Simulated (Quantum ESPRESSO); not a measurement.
# Angle-resolved view of monolayer AsP

Wanted: the bands by layer, the work function or ionisation potential, and valence spectra of monolayer AsP.

Calculated with Quantum ESPRESSO 7.5; DFT, PBEsol, plane waves, ultrasoft GBRV pseudopotentials, scalar-relativistic, in the first sound run; inputs show where later runs differ.

## 1. Starting point

It takes space group C2/m (No. 12, monoclinic). The conventional cell has a = 11.301 Å, b = 3.513 Å, c = 4.651 Å, α = 90.00°, β = 92.29°, γ = 90.00°. Nearest to As lie 2 P at 2.38 Å and 1 As at 2.54 Å. P has 1 P at 2.22 Å and 2 As at 2.38 Å nearest. Farther neighbours are not listed.

Coordinates:

```cif
data_structure
_symmetry_space_group_name_H-M 'C2/m'
_symmetry_Int_Tables_number 12
_cell_length_a 11.3010
_cell_length_b 3.5133
_cell_length_c 4.6514
_cell_angle_alpha 90.000
_cell_angle_beta 92.290
_cell_angle_gamma 90.000
_cell_volume 184.53
loop_
_atom_site_label
_atom_site_type_symbol
_atom_site_symmetry_multiplicity
_atom_site_Wyckoff_symbol
_atom_site_fract_x
_atom_site_fract_y
_atom_site_fract_z
_atom_site_occupancy
As1 As 4 i 0.10566 0.50000 0.41768 1
P1 P 4 i 0.40530 0.50000 0.92713 1
```

## 2. The crystal that the slab is cut from

The crystal itself, as given and without relaxation, is the reference for what the surface changes.

Contents of scf.in:

```
&control
  calculation = 'scf'
  prefix = 'pes'
  outdir = './tmp'
  pseudo_dir = './pp'
  tprnfor = .true.
  tstress = .true.
/
&system
  ibrav = 0
  nat = 4
  ntyp = 2
  ecutwfc = 40.0
  ecutrho = 200.0
  occupations = 'smearing'
  nbnd = 14
  smearing = 'fd'
  degauss = 0.00147
/
&electrons
  conv_thr = 2.4e-08
  mixing_beta = 0.5
  electron_maxstep = 120
/
ATOMIC_SPECIES
As 74.9216 as_pbesol_v1.uspp.F.UPF
P 30.9738 p_pbesol_v1.5.uspp.F.UPF
CELL_PARAMETERS angstrom
 5.650482669 -1.756662000 0.000000000
 5.650482669 1.756662000 0.000000000
 -0.185884113 0.000000000 4.647651307
ATOMIC_POSITIONS crystal
As 0.605657000 0.605657000 0.417681000
As 0.394343000 0.394343000 0.582319000
P 0.905302000 0.905302000 0.927134000
P 0.094698000 0.094698000 0.072866000
K_POINTS automatic
8 8 6 0 0 0
```

Started as:

```
$ OMP_NUM_THREADS=1 mpirun -n 4 pw.x -nk 4 -in scf.in > scf.out
```

Output:

```text
Program PWSCF v.7.5 starts

     This program is part of the open-source Quantum ESPRESSO suite
     for quantum simulation of materials; please cite
         "P. Giannozzi et al., J. Phys.:Condens. Matter 21 395502 (2009);
         "P. Giannozzi et al., J. Phys.:Condens. Matter 29 465901 (2017);
         "P. Giannozzi et al., J. Chem. Phys. 152 154105 (2020);
          URL
     in publications or presentations arising from this work. More details at

     Parallel version (MPI & OpenMP), running on       4 processor cores
     Number of MPI processes:                 4
     Threads/MPI process:                     1

     MPI processes distributed on     1 nodes
     37135 MiB available memory on the printing compute node when the environment starts

     Current dimensions of program PWSCF are:
     Max number of different atomic species (ntypx) = 10
     Max number of k-points (npk) =  40000
     Max angular momentum in pseudopotentials (lmaxx) =  4
     Message from routine setup:
     using ibrav=0 with symmetry is DISCOURAGED, use correct ibrav instead

     K-points division:     npool     =       4
     Subspace diagonalization in iterative solution of the eigenvalue problem:
     a serial algorithm will be used

     G-vector sticks info
     --------------------
     sticks:   dense  smooth     PW     G-vecs:    dense   smooth      PW
     Sum        1127     907    291                29709    21289    3965

     Using Slab Decomposition

     bravais-lattice index     =            0
     lattice parameter (alat)  =      11.1820  a.u.
     unit-cell volume          =     622.6355 (a.u.)^3
     number of atoms/cell      =            4
     number of atomic types    =            2
     number of electrons       =        20.00
     number of Kohn-Sham states=           14
     kinetic-energy cutoff     =      40.0000  Ry
     charge density cutoff     =     200.0000  Ry
     scf convergence threshold =      2.4E-08
     mixing beta               =       0.5000
     number of iterations used =            8  plain     mixing
     Exchange-correlation= SLA  PW   PSX  PSC
                           (   1   4  10   8   0   0   0)

     celldm(1)=  11.181977  celldm(2)=   0.000000  celldm(3)=   0.000000
     celldm(4)=   0.000000  celldm(5)=   0.000000  celldm(6)=   0.000000

     crystal axes: (cart. coord. in units of alat)
               a(1) = (   0.954917  -0.296871   0.000000 )
               a(2) = (   0.954917   0.296871   0.000000 )
               a(3) = (  -0.031414   0.000000   0.785441 )

     reciprocal axes: (cart. coord. in units 2 pi/alat)
               b(1) = (  0.523605 -1.684230  0.020942 )
               b(2) = (  0.523605  1.684230  0.020942 )
               b(3) = ( -0.000000  0.000000  1.273169 )

     PseudoPot. # 1 for As read from file:
     ./pp/as_pbesol_v1.uspp.F.UPF
     Pseudo is Ultrasoft + core correction, Zval =  5.0
     Generated by new atomic code, or converted to UPF format
     Using radial grid of  875 points,  6 beta functions with:
                l(1) =   0
                l(2) =   0
                l(3) =   1
                l(4) =   1
                l(5) =   2
                l(6) =   2
     Q(r) pseudized with  8 coefficients,  rinner =    1.300   1.300   1.300
                                                       1.300   1.300

     PseudoPot. # 2 for P  read from file:
     ./pp/p_pbesol_v1.5.uspp.F.UPF
     Pseudo is Ultrasoft + core correction, Zval =  5.0
     Generated by new atomic code, or converted to UPF format
     Using radial grid of  903 points,  6 beta functions with:
                l(1) =   0
                l(2) =   0
                l(3) =   1
                l(4) =   1
                l(5) =   2
                l(6) =   2
     Q(r) pseudized with  8 coefficients,  rinner =    1.300   1.300   1.300
                                                       1.300   1.300

     atomic species   valence    mass     pseudopotential
     As                5.00    74.92160     As( 1.00)
     P                 5.00    30.97380     P ( 1.00)

      4 Sym. Ops., with inversion, found

   Cartesian axes

     site n.     atom                  positions (alat units)
         1        As     tau(   1) = (   1.1435839   0.0000000   0.3280640  )
         2        As     tau(   2) = (   0.7348371   0.0000000   0.4573775  )
         3        P      tau(   3) = (   1.6998524  -0.0000000   0.7282095  )
         4        P      tau(   4) = (   0.1785685   0.0000000   0.0572320  )

     number of k points=   114  Fermi-Dirac smearing, width (Ry)=  0.0015

     Number of k-points >= 100: set verbosity='high' to print them.

     Dense  grid:    29709 G-vectors     FFT dimensions: (  54,  54,  40)

     Smooth grid:    21289 G-vectors     FFT dimensions: (  45,  45,  36)

     Estimated max dynamical RAM per process >      66.39 MB

     Estimated total dynamical RAM >     243.82 MB

     Initial potential from superposition of free atoms

     starting charge      19.9992, renormalised to      20.0000
     Starting wfcs are   16 randomized atomic wfcs

     total cpu time spent up to now is        1.5 secs

     per-process dynamical memory:    48.6 Mb

     Self-consistent Calculation

     iteration #  1     ecut=    40.00 Ry     beta= 0.50
     Davidson diagonalization with overlap
     ethr =  1.00E-02,  avg # of iterations =  2.6

     Threshold (ethr) on eigenvalues was too large:
     Diagonalizing with lowered threshold

     Davidson diagonalization with overlap
     ethr =  2.58E-04,  avg # of iterations =  2.5

     total cpu time spent up to now is        5.6 secs

     total energy              =    -110.89340808 Ry
     estimated scf accuracy    <       0.05279427 Ry

     iteration #  2     ecut=    40.00 Ry     beta= 0.50
     Davidson diagonalization with overlap
     ethr =  2.64E-04,  avg # of iterations =  2.0

     total cpu time spent up to now is        7.5 secs

     total energy              =    -110.89718259 Ry
     estimated scf accuracy    <       0.01083062 Ry

     iteration #  3     ecut=    40.00 Ry     beta= 0.50
     Davidson diagonalization with overlap
     ethr =  5.42E-05,  avg # of iterations =  2.1

     total cpu time spent up to now is        9.3 secs

     total energy              =    -110.89806215 Ry
     estimated scf accuracy    <       0.00191679 Ry

     iteration #  4     ecut=    40.00 Ry     beta= 0.50
     Davidson diagonalization with overlap
     ethr =  9.58E-06,  avg # of iterations =  4.0

     total cpu time spent up to now is       11.6 secs

     total energy              =    -110.89820555 Ry
     estimated scf accuracy    <       0.00005463 Ry

     iteration #  5     ecut=    40.00 Ry     beta= 0.50
     Davidson diagonalization with overlap
     c_bands:  1 eigenvalues not converged
     ethr =  2.73E-07,  avg # of iterations =  7.5

     total cpu time spent up to now is       15.8 secs

     total energy              =    -110.89832559 Ry
     estimated scf accuracy    <       0.00000699 Ry

     iteration #  6     ecut=    40.00 Ry     beta= 0.50
     Davidson diagonalization with overlap
     ethr =  3.49E-08,  avg # of iterations =  4.0

     total cpu time spent up to now is       18.4 secs

     total energy              =    -110.89832826 Ry
     estimated scf accuracy    <       0.00000054 Ry

     iteration #  7     ecut=    40.00 Ry     beta= 0.50
     Davidson diagonalization with overlap
     ethr =  2.68E-09,  avg # of iterations =  6.5

     total cpu time spent up to now is       22.5 secs

     total energy              =    -110.89832909 Ry
     estimated scf accuracy    <       0.00000016 Ry

     iteration #  8     ecut=    40.00 Ry     beta= 0.50
     Davidson diagonalization with overlap
     ethr =  7.99E-10,  avg # of iterations =  3.0

     total cpu time spent up to now is       24.9 secs

     End of self-consistent calculation

     Number of k-points >= 100: set verbosity='high' to print the bands.

     the Fermi energy is     5.9462 ev

!    total energy              =    -110.89832915 Ry
     estimated scf accuracy    <          2.5E-09 Ry
     smearing contrib. (-TS)   =      -0.00001036 Ry
     internal energy E=F+TS    =    -110.89831878 Ry

     The total energy is F=E-TS. E is the sum of the following terms:
     one-electron contribution =       5.94064925 Ry
     hartree contribution      =       6.17557171 Ry
     xc contribution           =     -74.09525898 Ry
     ewald contribution        =     -48.91928077 Ry

     convergence has been achieved in   8 iterations

     Forces acting on atoms (cartesian axes, Ry/au):

     atom    1 type  1   force =    -0.00042815   -0.00000000    0.00047399
     atom    2 type  1   force =     0.00042815   -0.00000000   -0.00047399
     atom    3 type  2   force =    -0.00213710   -0.00000000    0.00101656
     atom    4 type  2   force =     0.00213710   -0.00000000   -0.00101656

     Total force =     0.003467     Total SCF correction =     0.000029

     Computing stress (Cartesian axis) and pressure

          total   stress  (Ry/bohr**3)                   (kbar)     P=      -22.69
  -0.00010196  -0.00000000   0.00000807          -15.00       -0.00        1.19
  -0.00000000  -0.00018282  -0.00000000           -0.00      -26.89       -0.00
   0.00000807   0.00000000  -0.00017794            1.19        0.00      -26.18

     XML data file, charge density, pseudopotentials, collected wavefunctions

     Called by init_run:

     Called by electrons:

     Called by c_bands:

     Called by *egterg:

     Called by h_psi:
                                        0.00s GPU  (    1284 calls)

     General routines

     Parallel routines

=------------------------------------------------------------------------------=
   JOB DONE.
=------------------------------------------------------------------------------=
```

Wall time 27 s (4 MPI ranks of Arm Neoverse V2, shared host).

Numbers from this step:

- free energy: -1508.8486 eV
- Fermi energy: 5.946 eV
- pressure: -2.269 GPa

The run ends at a pressure of -2.27 GPa, with forces up to 0.061 eV/Å.

(Continued in part 2 of 10.)

[Logs are printed without paths, hosts, clocks, repeated set-up lines and the standing remarks that a program may print on its own settings, such as how far it seeks lower states.]

[Hosts, paths, dates, database ids (printed as entryN), source tags and the programs' standing remarks are cut or masked in the printed files.]

[Maps of the electrostatic potential energy from the unnamed code leave out the sawtooth potential of an applied field or a dipole correction, so their vacuum need not be flat; work functions include it.]
